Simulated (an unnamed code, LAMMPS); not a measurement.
# Aqueous Rb+ and SO4 2-, 1.2 mol of salt per kg of water at 330 K (145 atoms): cheaper and dearer calculations compared

Aim: see how far forces, energy, pressure and gap of aqueous Rb+ and SO4 2-, 1.2 mol of salt per kg of water at 330 K (145 atoms) move when the settings change, and what each change costs. A setting counts as converged where the r.m.s. difference of forces stays under 1 % of the r.m.s. force.

Calculated with the unnamed code; Kohn-Sham DFT, PBE+D4, PAW (set soft_2), plane waves.

## (1) The starting structure

The cell holds 145 atoms: 50 O, 1 S, 92 H and 2 Rb. Cell: a = 11.333 Å, b = 11.333 Å, c = 11.333 Å, α = 90.0°, β = 90.0°, γ = 90.0°. 46 H2O, 2 Rb+, 1 SO4 2- placed at random, at 1.25 g/cm³; overlaps pushed apart, then 10 ps at 420 K with Joung-Cheatham ions (J. Phys. Chem. B 112, 9020 (2008)); MMFF94 bonds, angles, torsions, charges and radii (Halgren, J. Comput. Chem. 17, 490 (1996)) in harmonic and 12-6 forms; SPC/E water (Berendsen, Grigera and Straatsma, J. Phys. Chem. 91, 6269 (1987)). Snapshot after 20 ps at 330 K and fixed volume.

Before any run, some limits are plain. The network of contacts between molecules at the start is that of the classical potential that made the cell, and needn't be the one that DFT or experiment would give. The concentration wasn't checked against solubility and may exceed it. The density was typed from a rule of thumb and may lie off the real one at this temperature. Sampling is at Γ alone, for a cell whose shortest periodic width is 11 Å.

## (2) Making the structure

A classical potential makes the cell.

This step: classical MD, Joung-Cheatham ions (J. Phys. Chem. B 112, 9020 (2008)); MMFF94 bonds, angles, torsions, charges and radii (Halgren, J. Comput. Chem. 17, 490 (1996)) in harmonic and 12-6 forms; SPC/E water (Berendsen, Grigera and Straatsma, J. Phys. Chem. 91, 6269 (1987)) (LAMMPS 22 Jul 2025 - Update 4).

Contents of in.lmp:

```
# aqueous Rb+ and SO4 2-, 1.2 mol of salt per kg of water
units real
atom_style full
boundary p p p
bond_style harmonic
angle_style harmonic
dihedral_style opls
improper_style harmonic
special_bonds lj 0 0 0.5 coul 0 0 0.75
read_data data.lmp
neigh_modify delay 0 every 1 check yes one 4000
comm_modify cutoff 12.0
timestep 0.5
thermo_style custom step time temp pe press density
thermo_modify norm yes
# push overlapping molecules apart
pair_style soft 2.6
pair_coeff * * 0.0
variable a equal ramp(1,60)
fix ad all adapt 1 pair soft a * * v_a
velocity all create 420 375991 mom yes dist gaussian
fix lim all nve/limit 0.03
fix lan all langevin 420 420 50 375992 zero yes
thermo 1000
run 3000 post no
unfix ad
pair_style lj/cut/coul/long 9.0
pair_modify mix arithmetic tail yes
pair_coeff 1 1 0.0763 3.0960   # O
pair_coeff 2 2 0.2681 3.4180   # S
pair_coeff 3 3 0.1553 3.1660   # O
pair_coeff 4 4 0.0000 1.0000   # H
pair_coeff 5 5 0.4451 3.0950   # Rb
kspace_style pppm 1.0e-4
# [... 18 lines left out ...]
compute msd all msd com yes
thermo 5000
fix md all nvt temp 330 330 100
run 20000 post no
print "== T330: mean square displacement over the hold $(c_msd[4]:%.2f) A^2"
unfix md
uncompute msd
write_dump all custom T330.dump id type xs ys zs modify sort id
```

On the command line:

```bash
lmp -in in.lmp -log none -nocite
```

Numbers of over 12 decimals in the logs are rounded to 6 here.

Output:

```text
LAMMPS (22 Jul 2025 - Update 4)
Reading data file ...
  orthogonal box = (0 0 0) to (11.3329 11.3329 11.3329)
  145 atoms
  orthogonal box = (0 0 0) to (11.3329 11.3329 11.3329)
  96 bonds
  52 angles
   Step          Time           Temp          PotEng         Press         Density
         0   0              420            0.43855276     6272.7526      1.2500007
      1000   500            408.6058       1.1242875      37894.727      1.2500007
      2000   1000           405.67525      1.0252089      41603.003      1.2500007
      3000   1500           425.32577      1.1405638      45158.176      1.2500007
[... 29 lines left out ...]
   Step          Time           Temp          PotEng         Press         Density
[... 4 lines left out ...]
   Step          Time           Temp          PotEng         Press         Density
[... 2 lines left out ...]
     25000   24000          323.6929      -6.3337028      946.80455      1.2500007
     30000   29000          370.28481     -6.5106731     -1512.8063      1.2500007
     35000   34000          348.17162     -6.5165277     -1344.8227      1.2500007
     37000   36000          339.69596     -6.4077238      2746.7669      1.2500007
== T330: mean square displacement over the hold 24.93 A^2
```

The input also reads data.lmp (atoms, bonds and types; not printed here).

## (3) Plane-wave single point

The first run fixes the reference, at a cutoff of 420 eV.

Contents of input.yaml:

```yaml
crystal:
  lattice:
    - [11.3329, 0.0, 0.0]
    - [0.0, 11.3329, 0.0]
    - [0.0, 0.0, 11.3329]
  atoms:
    - { symbol: O, position: [0.29649, 0.32174, 0.52074] }
    - { symbol: S, position: [0.36401, 0.22028, 0.48995] }
    - { symbol: O, position: [0.31141, 0.17747, 0.38516] }
    - { symbol: O, position: [0.4814, 0.26112, 0.46602] }
    - { symbol: O, position: [0.367, 0.13404, 0.58238] }
    - { symbol: O, position: [0.90264, 0.29377, 0.05776] }
    - { symbol: H, position: [0.82026, 0.30621, 0.02869] }
    - { symbol: H, position: [0.92957, 0.21261, 0.03599] }
    - { symbol: O, position: [0.16436, 0.39264, 0.35964] }
    - { symbol: H, position: [0.19055, 0.37662, 0.44236] }
    - { symbol: H, position: [0.1649, 0.31741, 0.31353] }
    - { symbol: O, position: [0.66273, 0.28073, 0.29482] }
    - { symbol: H, position: [0.60232, 0.2671, 0.35767] }
    - { symbol: H, position: [0.63097, 0.33766, 0.23535] }
    - { symbol: O, position: [0.80637, 0.69021, 0.5844] }
    - { symbol: H, position: [0.84498, 0.75582, 0.62902] }
    - { symbol: H, position: [0.75405, 0.64446, 0.63877] }
    - { symbol: O, position: [0.89735, 0.05698, 0.1152] }
    - { symbol: H, position: [0.90425, 0.97306, 0.14158] }
    - { symbol: H, position: [0.81398, 0.08414, 0.12505] }
    - { symbol: O, position: [0.241, 0.99733, 0.08956] }
    - { symbol: H, position: [0.32885, 0.99719, 0.08125] }
    - { symbol: H, position: [0.20389, 0.99509, 0.00954] }
    - { symbol: O, position: [0.29952, 0.62854, 0.07355] }
    - { symbol: H, position: [0.37693, 0.64531, 0.11243] }
    - { symbol: H, position: [0.29669, 0.66877, 0.99507] }
    - { symbol: O, position: [0.02484, 0.03072, 0.51186] }
    - { symbol: H, position: [0.96221, 0.09202, 0.50159] }
    - { symbol: H, position: [0.08408, 0.03803, 0.44687] }
    - { symbol: O, position: [0.3762, 0.27425, 0.77609] }
    - { symbol: H, position: [0.3544, 0.22661, 0.70509] }
    - { symbol: H, position: [0.35943, 0.35949, 0.7606] }
    [... 107 atom lines left out ...]
    - { symbol: H, position: [0.12328, 0.5854, 0.693] }
    - { symbol: O, position: [0.1246, 0.17399, 0.25734] }
    - { symbol: H, position: [0.13956, 0.11933, 0.1897] }
    - { symbol: H, position: [0.19772, 0.18098, 0.30623] }
    - { symbol: Rb, position: [0.91716, 0.2905, 0.29502] }
    - { symbol: Rb, position: [0.05054, 0.48294, 0.99879] }
kpoints:
  mp_grid: { grid: [1, 1, 1] }
hamiltonian:
  xc: pbe
  dispersion: d4
scf:
  occupations: { method: fixed }
output:
  forces: true
  stress: true
  populations: true
  dos:
    method: { smearing: { sigma: 0.08 } }
    de: 0.1
    projected: { site_lists: { H: [H], O: [O], Rb: [Rb], S: [S] } }
  eigenvalues: true
  write_density: true
  write_potential: true
  volumetric_format: npy
  elf: true
```

On the command line:

```bash
dft run input.yaml --threads 8 --pin off --max-ram 15872MiB --backend cpu --events-out ev --progress --plain --runs-dir out
```

Output:

```text
Engine: dft, x86_64-unknown-linux-gnu
Pseudopotentials: kind: paw
Pseudopotential: O, paw, valence charge 6, recommended cutoff 420 eV (normal), O.paw
Pseudopotential: S, paw, valence charge 6, recommended cutoff 420 eV (normal), S.paw
Pseudopotential: H, paw, valence charge 1, recommended cutoff 420 eV (normal), H.paw
Pseudopotential: Rb, paw, valence charge 9, recommended cutoff 420 eV (normal), Rb.paw
[... 5 lines on functional and potentials left out ...]
Crystal: 145 atoms, lattice volume = 1455.537 Å³
Basis set: ecut = 420 eV, 28425 PW (Γ), exchange–correlation on 160×160×160 points (8 copies of the dense FFT grid, shifted against one another)
Bands: 353, of which v1, the nominal top of the filled ones, is band 208 counted from 1 (207 counted from 0)
Symmetry: 1 space group operations
Space group: P1 (ITA 1), of the structure as read, at distance tolerance 1.1e-4 Å
k-points: 1
[... 9 lines on functional and potentials left out ...]
Initial density: superposition of atomic densities (neutral atoms: chi_scale 0, normalization atom), corrected by the library's trained network
Initial wavefunctions: pseudopotential atomic-orbital guess
Functional: x = pbe(κ = 0.804, μ = 0.219515), c = pbe(β = 0.066725)
SCF iter   1: F=—  HF=-37291.715500 eV  |F-HF|=—  |Δ(HF+E_count)|=         —  Δρ=3.17e-3  dr2=1.88e-1  ethr=1.77e-3  ⟨swp⟩=4.0  Hψ=1376  notcnv=0  defer=143
preconditioner: auto → Resta (q_TF=auto, 2.214 Å⁻¹)  ε∞=2.3  [insulator: Δε(μ)=3.978 eV  Ē_g=17.608 eV  n_scr=250 (ndim 8)  ℏωp=19.7 eV  f_vac=0.244  ε∞_Penn≈2.3]
SCF iter   2: F=—  HF=-37291.623649 eV  |F-HF|=—  |Δ(HF+E_count)|=   9.19e-2  Δρ=1.58e-3  dr2=3.95e-2  ethr=4.53e-5  ⟨swp⟩=2.0  Hψ=508  notcnv=0  defer=143
SCF iter   3: F=—  HF=-37291.602494 eV  |F-HF|=—  |Δ(HF+E_count)|=   2.12e-2  Δρ=6.71e-4  dr2=1.01e-2  ethr=9.49e-6  ⟨swp⟩=2.0  Hψ=425  notcnv=0  defer=143
SCF iter   4: F=—  HF=-37291.599558 eV  |F-HF|=—  |Δ(HF+E_count)|=   2.94e-3  Δρ=2.17e-4  dr2=7.82e-4  ethr=2.43e-6  ⟨swp⟩=2.0  Hψ=378  notcnv=0  defer=143
SCF iter   5: F=—  HF=-37291.599541 eV  |F-HF|=—  |Δ(HF+E_count)|=   1.61e-5  Δρ=8.72e-5  dr2=1.01e-4  ethr=1.88e-7  ⟨swp⟩=2.0  Hψ=417  notcnv=0  defer=143
SCF iter   6: F=—  HF=-37291.599534 eV  |F-HF|=—  |Δ(HF+E_count)|=   7.21e-6  Δρ=4.47e-5  dr2=2.20e-5  ethr=2.42e-8  ⟨swp⟩=2.0  Hψ=425  notcnv=0  defer=138
SCF iter   7: F=—  HF=-37291.597626 eV  |F-HF|=—  |Δ(HF+E_count)|=   1.91e-3  Δρ=1.04e-5  dr2=1.48e-6  ethr=5.28e-9  ⟨swp⟩=2.0  Hψ=559  notcnv=0  defer=138
SCF iter   8: F=—  HF=-37291.597626 eV  |F-HF|=—  |Δ(HF+E_count)|=   4.39e-7  Δρ=4.58e-6  dr2=2.66e-7  ethr=3.56e-10  ⟨swp⟩=2.0  Hψ=423  notcnv=0  defer=138
SCF iter   9: F=-37291.597626 eV  HF=-37291.597626 eV  |F-HF|=2.57e-8  |Δ(HF+E_count)|=   4.14e-8  Δρ=1.69e-6  dr2=3.66e-8  ethr=2.40e-11  ⟨swp⟩=24.0  Hψ=3654  notcnv=0
WARN: dispersion: an atom stands within reach of a switch of its C6 between two reference coordination numbers of its element: through that C6 alone, e_disp changes by 0.025 eV or more while the distances to its neighbours run over a stretch of 0.05 Å that contains this geometry (sites counted from 0 in the run's list of atoms or, [...]
SCF 1 converged in 9 iterations: F = -37291.597626 eV  dr2 = 3.66e-8
  greatest PAW one-centre occupation: 0.973 electrons in one spin orbital (limit 2), on the Rb atom at site 143 (counted from 0), in its partial waves of l = 0
WARN: The input density's exchange-correlation potential varies sharply where the density is thin. Do not read a vacuum level from v_tot or v_xc, or from such a field of the output density. On a cell that repeats whose density bears no net charge and no dipole along the vacuum's axis use v_es (v_loc + v_h of the components); [...]
SCF converged after 9 iterations
Free energy (F): -37291.597626 eV
Harris-Foulkes:  -37291.597626 eV  (|F-HF|=2.57e-8)
Internal energy: -37291.597626 eV  (E = F + TS)
E sigma→0 (E₀):  -37291.597626 eV
Fermi energy:    -1.204397 eV
--- Per-component energies (eV) ---
  E_band       = -3836.834655
  E_kinetic    = 10522.814282
  E_local      = -34379.486922  (includes V_loc(G=0)·N_el)
  E_nonlocal   = 2933.863416
  E_hartree    = 12565.175452
  E_xc         = -4837.281271
  E_vxc        = -6085.564341  (∫ρ·V_xc dr)
  E_paw        = -13817.794858  (= ΣΔE_a)
  E_vpaw       = -1958.822165  (= ΣTr[D̂ρ^β])
  E_aug_tail   = 0.018236  (compensation charges beyond the density's cutoff)
  E_ewald      = -10273.667748
  E_disp       = -5.238216  (pairwise vdW)
  E_smearing   = -0.000000  (= −TS)
  E_closure    = -0.000000  (closes the sum)
  Σ components = -37291.597626   (vs F -37291.597626, Δ=0.00e0)
--- Forces (eV/Å), atoms counted from 1 ---
  atom   1  O     -1.55208198     3.74891858     2.47093703
  atom   2  S      0.61327433     0.34054815     0.56056027
  atom   3  O     -1.40974827    -3.19309265    -2.88574236
  atom   4  O      3.01457379    -0.49586255    -1.51480316
  atom   5  O      0.04874959    -1.95120696     1.90010188
  atom   6  O     -0.40017803    -0.29092112    -0.59012585
  atom   7  H      1.23008612    -0.59409966    -0.02479704
  atom   8  H     -0.77750134     0.82697907     0.21742553
  atom   9  O     -0.55459065    -0.18016285    -0.18705068
  atom  10  H     -0.22247738     0.00184343    -1.53546156
  atom  11  H     -0.08027177     1.15729794     0.51530984
  atom  12  O     -0.62981875    -0.52300187     0.54376692
  atom  13  H      0.56804852     0.61227703    -1.18127550
  atom  14  H     -0.06152962     0.11312982     0.56524549
[...]
atom 144  Rb    -0.37375337    -0.02745175     0.20163325
  atom 145  Rb     0.00314359     0.17580370     0.29727044
  max |Σ_I F_I| component: 6.18e-5 eV/Å
--- Stress (GPa, compression-positive) ---
       -0.436685       0.139867       0.967219
        0.139868      -1.488688       0.110406
        0.967219       0.110406      -0.425518
  P = ⅓ Tr σ = -0.7836 GPa (-7.836 kbar)
--- Band table (eV) ---
  k-point 0: bands = ["-26.8903", "-25.1816", "-24.9770", "-22.5743", [... 337 levels ...], "11.4299", "11.4511", "11.4939", "11.5685", "11.5864", "11.6326", "11.6669", "11.6745", "11.6975", "11.7521", "11.7631", "11.7874"]
--- Löwdin populations: 145 sites ---
  site symbol       q [e]
     0      O      6.7612
     1      S      3.3895
     2      O      6.7439
[...]
144     Rb      8.1403
  spilling = 0.011319 (of n_electrons = 416.000000)
```

Elapsed: 8.8 s, on 8 threads of Intel Xeon Platinum 8488C (Sapphire Rapids), shared host; peak memory 1.9 GiB; 57 s of CPU time.

The program notes that the dispersion model switches parameters near this geometry and the exchange-correlation potential is rough where the density is thin.

Read from the output:

```
free energy                                      : -37291.5976 eV
free energy per atom                             : -257.1834 eV/atom
SCF cycles                                       : 9
pressure                                         : -0.7836 GPa
r.m.s. force component                           : 0.6902 eV/Å
longest force                                    : 4.751 eV/Å
Fermi energy                                     : -1.204 eV
gap (highest filled to lowest empty level) : 3.675 eV
spilling of the projection                       : 0.01132
```

The r.m.s. force component of 0.69 eV/Å and the pressure of -0.78 GPa set the scale for the differences below.

## (4) Accuracy high

The program's preset is set to high. The cutoff stays at 420 eV, so this doesn't test the plane-wave basis.

input.yaml, the sections that differ from step 3:

```yaml
output:
  forces: true
  stress: true
  populations: true
  dos:
    method: { smearing: { sigma: 0.15 } }
    de: 0.1
    projected: { site_lists: { H: [H], O: [O], Rb: [Rb], S: [S] } }
  eigenvalues: true
accuracy: high
# crystal, kpoints, hamiltonian, scf: as in step 3
```

Output:

```text
[...]
Crystal: 145 atoms, lattice volume = 1455.537 Å³
Basis set: ecut = 420 eV, 28425 PW (Γ), exchange–correlation on 180×180×180 points (8 copies of the dense FFT grid, shifted against one another)
Bands: 353, of which v1, the nominal top of the filled ones, is band 208 counted from 1 (207 counted from 0)
Symmetry: 1 space group operations
[...]
k-points: 1
[...]
SCF iter   1: F=—  HF=-37291.715422 eV  |F-HF|=—  |Δ(HF+E_count)|=         —  Δρ=3.17e-3  dr2=1.88e-1  ethr=1.77e-3  ⟨swp⟩=4.0  Hψ=1376  notcnv=0  defer=143
[...]
SCF iter  10: F=—  HF=-37291.597626 eV  |F-HF|=—  |Δ(HF+E_count)|=   8.35e-9  Δρ=4.37e-7  dr2=2.96e-9  ethr=8.53e-12  ⟨swp⟩=2.0  Hψ=420  notcnv=0
SCF iter  11: F=-37291.597626 eV  HF=-37291.597626 eV  |F-HF|=1.03e-9  |Δ(HF+E_count)|=  8.29e-10  Δρ=3.16e-7  dr2=1.14e-9  ethr=1.00e-12  ⟨swp⟩=6.0  Hψ=1260  notcnv=0
[...]
SCF 1 converged in 11 iterations: F = -37291.597626 eV  dr2 = 1.14e-9
[...]
SCF converged after 11 iterations
Free energy (F): -37291.597626 eV
[...]
Internal energy: -37291.597626 eV  (E = F + TS)
E sigma→0 (E₀):  -37291.597626 eV
Fermi energy:    -1.204401 eV
[...]
Σ components = -37291.597626   (vs F -37291.597626, Δ=0.00e0)
--- Forces (eV/Å), atoms counted from 1 ---
  atom   1  O     -1.55206201     3.74891230     2.47093574
  atom   2  S      0.61323119     0.34055942     0.56055983
  atom   3  O     -1.40972068    -3.19309012    -2.88572129
  atom   4  O      3.01449882    -0.49590260    -1.51478268
[...]
atom 145  Rb     0.00314183     0.17579915     0.29727843
  max |Σ_I F_I| component: 3.87e-6 eV/Å
--- Stress (GPa, compression-positive) ---
       -0.436654       0.139860       0.967215
        0.139860      -1.488661       0.110418
        0.967215       0.110418      -0.425486
  P = ⅓ Tr σ = -0.7836 GPa (-7.836 kbar)
--- Band table (eV) ---
[...]
--- Löwdin populations: 145 sites ---
  site symbol       q [e]
     0      O      6.7612
     1      S      3.3895
     2      O      6.7439
[...]
144     Rb      8.1403
  spilling = 0.011319 (of n_electrons = 416.000000)
```

Wall time 8.4 s (8 threads); peak memory 2.1 GiB.

Forces differ from the reference by 0.013 meV/Å r.m.s., 0.0019 % of their size, well within a tolerance of 1 %.

## (5) Own harder PAW set (930 eV)

Another set of potentials is tried, to see how much of the result hangs on them. Both sets freeze the same number of core electrons. Besides, the cutoff goes from 420 to 930 eV.

This step: Kohn-Sham DFT, PBE+D4, PAW (dft set), plane waves (unnamed code).

input.yaml, the sections that differ from step 4:

```yaml
hamiltonian:
  xc: pbe
  dispersion: d4
  pseudopotentials: { kind: paw, source: dft }
output:
  forces: true
  stress: true
  populations: true
  dos:
    method: { smearing: { sigma: 0.1 } }
    de: 0.1
    projected: { site_lists: { H: [H], O: [O], Rb: [Rb], S: [S] } }
  eigenvalues: true
# crystal, kpoints, scf: as in step 4
# accuracy: removed
```

Output:

```text
[...]
Crystal: 145 atoms, lattice volume = 1455.537 Å³
Basis set: ecut = 930 eV, 93885 PW (Γ), exchange–correlation on 256×256×256 points (8 copies of the dense FFT grid, shifted against one another)
Bands: 353, of which v1, the nominal top of the filled ones, is band 208 counted from 1 (207 counted from 0)
Symmetry: 1 space group operations
[...]
k-points: 1
[...]
SCF iter   1: F=—  HF=-37355.138975 eV  |F-HF|=—  |Δ(HF+E_count)|=         —  Δρ=1.14e-1  dr2=1.67e2  ethr=3.10e-3  ⟨swp⟩=7.0  Hψ=1503  notcnv=0  defer=142
[...]
SCF iter  10: F=—  HF=-37305.456563 eV  |F-HF|=—  |Δ(HF+E_count)|=   8.27e-8  Δρ=7.73e-6  dr2=6.53e-7  ethr=1.24e-9  ⟨swp⟩=2.0  Hψ=419  notcnv=0  defer=143
SCF iter  11: F=-37305.456563 eV  HF=-37305.456563 eV  |F-HF|=4.18e-9  |Δ(HF+E_count)|=   7.12e-8  Δρ=2.04e-6  dr2=5.99e-8  ethr=2.40e-11  ⟨swp⟩=26.0  Hψ=4578  notcnv=0
[...]
SCF 1 converged in 11 iterations: F = -37305.456563 eV  dr2 = 5.99e-8
[...]
SCF converged after 11 iterations
Free energy (F): -37305.456563 eV
[...]
Internal energy: -37305.456563 eV  (E = F + TS)
E sigma→0 (E₀):  -37305.456563 eV
Fermi energy:    -1.214998 eV
[...]
Σ components = -37305.456563   (vs F -37305.456563, Δ=0.00e0)
--- Forces (eV/Å), atoms counted from 1 ---
  atom   1  O     -1.55570272     3.75580010     2.47403767
  atom   2  S      0.61415105     0.34255430     0.56285668
  atom   3  O     -1.41421506    -3.19654185    -2.89648817
  atom   4  O      3.02514506    -0.49117751    -1.51461379
[...]
atom 145  Rb     0.00352810     0.17584683     0.29741643
  max |Σ_I F_I| component: 4.82e-5 eV/Å
--- Stress (GPa, compression-positive) ---
       -0.495588       0.135985       0.974226
        0.135985      -1.558098       0.108051
        0.974226       0.108050      -0.489796
  P = ⅓ Tr σ = -0.8478 GPa (-8.478 kbar)
--- Band table (eV) ---
[...]
--- Löwdin populations: 145 sites ---
  site symbol       q [e]
     0      O      6.7692
     1      S      3.3672
     2      O      6.7520
[...]
144     Rb      8.1405
  spilling = 0.011543 (of n_electrons = 416.000000)
```

The job ended after 25 s (8 threads; peak memory 5.8 GiB; 3.2 min of CPU time).

Keys that differ from the reference: hamiltonian.pseudopotentials.kind = "paw" and hamiltonian.pseudopotentials.source = "dft".

Forces differ from the reference by 12 meV/Å r.m.s., 1.8 % of their size; the pressure by -0.064 GPa and the gap by +0.0063 eV. It took 25 s and 11 cycles; the reference's time can't be set against it, since the two runs asked for unlike analyses.

(Continued in part 2 of 3.)

[Logs are printed without paths, hosts, clocks, repeated set-up lines and the standing remarks that a program may print on its own settings, such as how far it seeks lower states.]

[Hosts, paths, dates, database ids (printed as entryN), source tags and the programs' standing remarks are cut or masked in the printed files.]

[The MMFF94 radii named for the starting cell were scaled by 0.96; in molecules described by MMFF94, hydrogen bound to N, O or S took a small fixed 12-6 site in their place.]
